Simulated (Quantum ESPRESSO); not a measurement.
## Collinear magnetic orders of CaFeAsF with Quantum ESPRESSO

Does CaFeAsF prefer parallel or opposed moments, or none?

Method: PBE; plane waves with GBRV 1.5 PBE potentials, no spin-orbit coupling, in Quantum ESPRESSO 7.5.

## (1) Starting point

The structure is orthorhombic, space group Pmmn (No. 59). Conventional cell: a = 3.933 Å, b = 3.981 Å, c = 9.019 Å, α = 90.00°, β = 90.00°, γ = 90.00°. Nearest to Ca lie 4 F at 2.36 to 2.37 Å and 4 As at 3.21 Å. Nearest to Fe lie 4 As at 2.51 to 2.62 Å and 4 Fe at 2.80 Å. As has 4 Fe at 2.51 to 2.62 Å and 4 Ca at 3.21 Å nearest. F has 4 Ca at 2.36 to 2.37 Å nearest. Farther neighbours and most contacts between anions are not listed.

The cell comes from Materials Project 2023-11-01, a database of computed structures, and need not be the stable phase.

## (2) Start 1: ferro ++

The signs are those of the starting moments on the seeded atoms, the atoms that are given a moment.

Input file pw.in:

```
&CONTROL
  calculation = 'scf'
  prefix = 'pwscf'
  outdir = './tmp'
  pseudo_dir = './pseudo'
  disk_io = 'nowf'
/
&SYSTEM
  ibrav = 0
  celldm(1) = 8
  nat = 8
  ntyp = 4
  ecutwfc = 40
  ecutrho = 280
  nbnd = 53
  occupations = 'smearing'
  smearing = 'fd'
  degauss = 0.00367493
  nspin = 2
  starting_magnetization(1) = 0
  starting_magnetization(2) = 0.175
  starting_magnetization(3) = 0
  starting_magnetization(4) = 0
/
&ELECTRONS
  conv_thr = 1.6d-08
  electron_maxstep = 150
  mixing_beta = 0.3
/
ATOMIC_SPECIES
Ca     40.0780 ca_pbe_v1.uspp.F.UPF
Fe     55.8450 fe_pbe_v1.5.uspp.F.UPF
As     74.9216 as_pbe_v1.uspp.F.UPF
F      18.9984 f_pbe_v1.4.uspp.F.UPF
CELL_PARAMETERS alat
   0.9291159745164    0.0000000000000    0.0000000000000
   0.0000000000000    0.9404401583182    0.0000000000000
   0.0000000000000    0.0000000000000    2.1304106200572
ATOMIC_POSITIONS crystal
Ca      0.5000000000    0.0000000000    0.1440950000
Ca      0.0000000000    0.5000000000    0.8559050000
Fe      0.5000000000    0.5000000000    0.4918570000
Fe      0.0000000000    0.0000000000    0.5081430000
As      0.5000000000    0.0000000000    0.6809000000
As      0.0000000000    0.5000000000    0.3191000000
F       0.5000000000    0.5000000000    0.0005490000
F       0.0000000000    0.0000000000    0.9994510000
K_POINTS automatic
8 8 4 0 0 0
```

Started as:

```console
OMP_NUM_THREADS=1 mpirun -n 4 pw.x -nk 4 -in pw.in > pw.out
```

The log of the run:

```text
Program PWSCF v.7.5 starts

     Message from routine setup:
     using ibrav=0 with symmetry is DISCOURAGED, use correct ibrav instead

     K-points division:     npool     =       4
     Subspace diagonalization in iterative solution of the eigenvalue problem:

     G-vector sticks info
     --------------------
     sticks:   dense  smooth     PW     G-vecs:    dense   smooth      PW
     Sum        1247     715    217                75433    32627    5405

     Using Slab Decomposition

     bravais-lattice index     =            0
     lattice parameter (alat)  =       8.0000  a.u.
     unit-cell volume          =     953.0910 (a.u.)^3
     number of atoms/cell      =            8
     number of atomic types    =            4
     number of electrons       =        76.00
     number of Kohn-Sham states=           53
     kinetic-energy cutoff     =      40.0000  Ry
     charge density cutoff     =     280.0000  Ry
     scf convergence threshold =      1.6E-08
     mixing beta               =       0.3000
     number of iterations used =            8  plain     mixing
     Exchange-correlation=  SLA  PW   PBX  PBC
                           (   1   4   3   4   0   0   0)

     celldm(1)=   8.000000  celldm(2)=   0.000000  celldm(3)=   0.000000
     celldm(4)=   0.000000  celldm(5)=   0.000000  celldm(6)=   0.000000

     crystal axes: (cart. coord. in units of alat)
               a(1) = (   0.929116   0.000000   0.000000 )
               a(2) = (   0.000000   0.940440   0.000000 )
               a(3) = (   0.000000   0.000000   2.130411 )

     reciprocal axes: (cart. coord. in units 2 pi/alat)
               b(1) = (  1.076292  0.000000  0.000000 )
               b(2) = (  0.000000  1.063332  0.000000 )
               b(3) = (  0.000000  0.000000  0.469393 )

     PseudoPot. # 1 for Ca read from file:
     ca_pbe_v1.uspp.F.UPF
     Pseudo is Ultrasoft + core correction, Zval = 10.0
     Generated by new atomic code, or converted to UPF format
     Using radial grid of  845 points,  6 beta functions with:
                l(1) =   0
                l(2) =   0
                l(3) =   1
                l(4) =   1
                l(5) =   2
                l(6) =   2
     Q(r) pseudized with  8 coefficients,  rinner =    1.500   1.500   1.500
                                                       1.500   1.500

     PseudoPot. # 2 for Fe read from file:
     fe_pbe_v1.5.uspp.F.UPF
     Pseudo is Ultrasoft + core correction, Zval = 16.0
     Generated by new atomic code, or converted to UPF format
     Using radial grid of  861 points,  6 beta functions with:
                l(1) =   0
                l(2) =   0
                l(3) =   1
                l(4) =   1
                l(5) =   2
                l(6) =   2
     Q(r) pseudized with  8 coefficients,  rinner =    1.000   1.000   1.000
                                                       1.000   1.000

     PseudoPot. # 3 for As read from file:
     as_pbe_v1.uspp.F.UPF
     Pseudo is Ultrasoft + core correction, Zval =  5.0
     Generated by new atomic code, or converted to UPF format
     Using radial grid of  875 points,  6 beta functions with:
                l(1) =   0
                l(2) =   0
                l(3) =   1
                l(4) =   1
                l(5) =   2
                l(6) =   2
     Q(r) pseudized with  8 coefficients,  rinner =    1.300   1.300   1.300
                                                       1.300   1.300

     PseudoPot. # 4 for F  read from file:
     f_pbe_v1.4.uspp.F.UPF
     Pseudo is Ultrasoft, Zval =  7.0
     Generated by new atomic code, or converted to UPF format
     Using radial grid of  799 points,  4 beta functions with:
                l(1) =   0
                l(2) =   0
                l(3) =   1
                l(4) =   1
     Q(r) pseudized with  8 coefficients,  rinner =    0.950   0.950   0.950

     atomic species   valence    mass     pseudopotential
     Ca               10.00    40.07800     Ca( 1.00)
     Fe               16.00    55.84500     Fe( 1.00)
     As                5.00    74.92160     As( 1.00)
     F                 7.00    18.99840     F ( 1.00)

     Starting magnetic structure
     atomic species   magnetization
     Ca              0.000
     Fe              0.175
     As              0.000
     F               0.000

      8 Sym. Ops., with inversion, found ( 4 have fractional translation)

   Cartesian axes

     site n.     atom                  positions (alat units)
         1        Ca     tau(   1) = (   0.4645580   0.0000000   0.3069815  )
         2        Ca     tau(   2) = (   0.0000000   0.4702201   1.8234291  )
         3        Fe     tau(   3) = (   0.4645580   0.4702201   1.0478574  )
         4        Fe     tau(   4) = (   0.0000000   0.0000000   1.0825532  )
         5        As     tau(   5) = (   0.4645580   0.0000000   1.4505966  )
         6        As     tau(   6) = (   0.0000000   0.4702201   0.6798140  )
         7        F      tau(   7) = (   0.4645580   0.4702201   0.0011696  )
         8        F      tau(   8) = (   0.0000000   0.0000000   2.1292410  )

     number of k points=    75  Fermi-Dirac smearing, width (Ry)=  0.0037
                       cart. coord. in units 2pi/alat
        k(    1) = (   0.0000000   0.0000000   0.0000000), wk =   0.0039062
        k(    2) = (   0.0000000   0.0000000   0.1173483), wk =   0.0078125
        k(    3) = (   0.0000000   0.0000000  -0.2346965), wk =   0.0039062
        k(    4) = (   0.0000000   0.1329165   0.0000000), wk =   0.0078125
        k(    5) = (   0.0000000   0.1329165   0.1173483), wk =   0.0156250
        [... 70 further k-points ...]

     Dense  grid:    75433 G-vectors     FFT dimensions: (  40,  48,  96)

     Smooth grid:    32627 G-vectors     FFT dimensions: (  30,  32,  72)

     Check: negative core charge=   -0.000015
     Generating pointlists ...
     new r_m :   0.2300 (alat units)  1.8396 (a.u.) for type    1
     new r_m :   0.2445 (alat units)  1.9558 (a.u.) for type    2
     new r_m :   0.2445 (alat units)  1.9558 (a.u.) for type    3
     new r_m :   0.2300 (alat units)  1.8396 (a.u.) for type    4

     Initial potential from superposition of free atoms

     starting charge      73.9886, renormalised to      76.0000
     Starting wfcs are   62 randomized atomic wfcs

     Self-consistent Calculation

     iteration #  1     ecut=    40.00 Ry     beta= 0.30
     Davidson diagonalization with overlap
     ethr =  1.00E-02,  avg # of iterations =  5.4

     total energy              =    -787.13484485 Ry
     estimated scf accuracy    <      94.13256810 Ry

     total magnetization       =     0.43 Bohr mag/cell
     absolute magnetization    =     0.75 Bohr mag/cell

     iteration #  2     ecut=    40.00 Ry     beta= 0.30
     Davidson diagonalization with overlap
     ethr =  1.00E-02,  avg # of iterations =  7.3

     total energy              =    -816.78365985 Ry
     estimated scf accuracy    <     404.54818102 Ry

     total magnetization       =     0.00 Bohr mag/cell
     absolute magnetization    =     0.12 Bohr mag/cell

     iteration #  3     ecut=    40.00 Ry     beta= 0.30
     Davidson diagonalization with overlap
     ethr =  1.00E-02,  avg # of iterations =  7.7

     total energy              =    -828.83043153 Ry
     estimated scf accuracy    <      29.20141290 Ry

     total magnetization       =     2.18 Bohr mag/cell
     absolute magnetization    =     2.51 Bohr mag/cell

     [... further iterations left out ...]

     iteration # 18     ecut=    40.00 Ry     beta= 0.30
     Davidson diagonalization with overlap
     ethr =  6.25E-09,  avg # of iterations =  3.2

     total energy              =    -829.01258152 Ry
     estimated scf accuracy    <       0.00000045 Ry

     total magnetization       =     5.96 Bohr mag/cell
     absolute magnetization    =     6.26 Bohr mag/cell

     iteration # 19     ecut=    40.00 Ry     beta= 0.30
     Davidson diagonalization with overlap
     ethr =  5.87E-10,  avg # of iterations =  2.8

     total energy              =    -829.01258208 Ry
     estimated scf accuracy    <       0.00000009 Ry

     total magnetization       =     5.96 Bohr mag/cell
     absolute magnetization    =     6.25 Bohr mag/cell

     iteration # 20     ecut=    40.00 Ry     beta= 0.30
     Davidson diagonalization with overlap
     ethr =  1.12E-10,  avg # of iterations =  3.2

     total energy              =    -829.01258218 Ry
     estimated scf accuracy    <       0.00000002 Ry

     total magnetization       =     5.96 Bohr mag/cell
     absolute magnetization    =     6.25 Bohr mag/cell

     iteration # 21     ecut=    40.00 Ry     beta= 0.30
     Davidson diagonalization with overlap
     ethr =  2.95E-11,  avg # of iterations =  2.6

     Magnetic moment per site  (integrated on atomic sphere of radius R)
     atom   1 (R=0.230)  charge=  7.5975  magn=  0.0063
     atom   2 (R=0.230)  charge=  7.5975  magn=  0.0063
     atom   3 (R=0.244)  charge= 14.2857  magn=  2.8419
     atom   4 (R=0.244)  charge= 14.2857  magn=  2.8419
     atom   5 (R=0.244)  charge=  2.8379  magn= -0.0030
     atom   6 (R=0.244)  charge=  2.8379  magn= -0.0030
     atom   7 (R=0.230)  charge=  7.0790  magn=  0.0062
     atom   8 (R=0.230)  charge=  7.0790  magn=  0.0062

     End of self-consistent calculation

     Number of k-points >= 100: set verbosity='high' to print the bands.

     the Fermi energy is     8.9070 ev

!    total energy              =    -829.01258222 Ry
     estimated scf accuracy    <          5.3E-09 Ry
     smearing contrib. (-TS)   =      -0.00280868 Ry
     internal energy E=F+TS    =    -829.00977354 Ry

     The total energy is F=E-TS. E is the sum of the following terms:
     one-electron contribution =    -523.21539114 Ry
     hartree contribution      =     290.53742002 Ry
     xc contribution           =    -164.24441705 Ry
     ewald contribution        =    -432.08738537 Ry

     total magnetization       =     5.96 Bohr mag/cell
     absolute magnetization    =     6.25 Bohr mag/cell

     convergence has been achieved in  21 iterations

=------------------------------------------------------------------------------=
   JOB DONE.
=------------------------------------------------------------------------------=
```

Run time: 4.4 min. Hardware: 4 MPI ranks of Intel Xeon Platinum 8488C (Sapphire Rapids), shared host; peak memory 1.2 GiB.

Spin moment in the atom's sphere by atom:

```csv
atom,spin moment in the atom's sphere (μB)
Ca1,0.01
Ca2,0.01
Fe3,2.84
Fe4,2.84
As5,0.00
As6,0.00
F7,0.01
F8,0.01
```

Read from the output:

```
smearing term TS       : 0.03821 eV
magnetization          : 5.961 μB
absolute magnetization : 6.252 μB
final state            : ferromagnetic
```

(Part 1 of 2 ends here.)

[Logs and program files are shortened in this print: banners, set-up blocks, solver, clock and traceback lines can be left out without a mark of their own.]

[Logs are printed without paths, hosts, clocks, repeated set-up lines and the standing remarks that a program may print on its own settings, such as how far it seeks lower states.]

[Hosts, paths, dates, database ids (printed as entryN), source tags and the programs' standing remarks are cut or masked in the printed files.]

[Where a cell is said to come from a database of computed structures, the database is the Materials Project.]
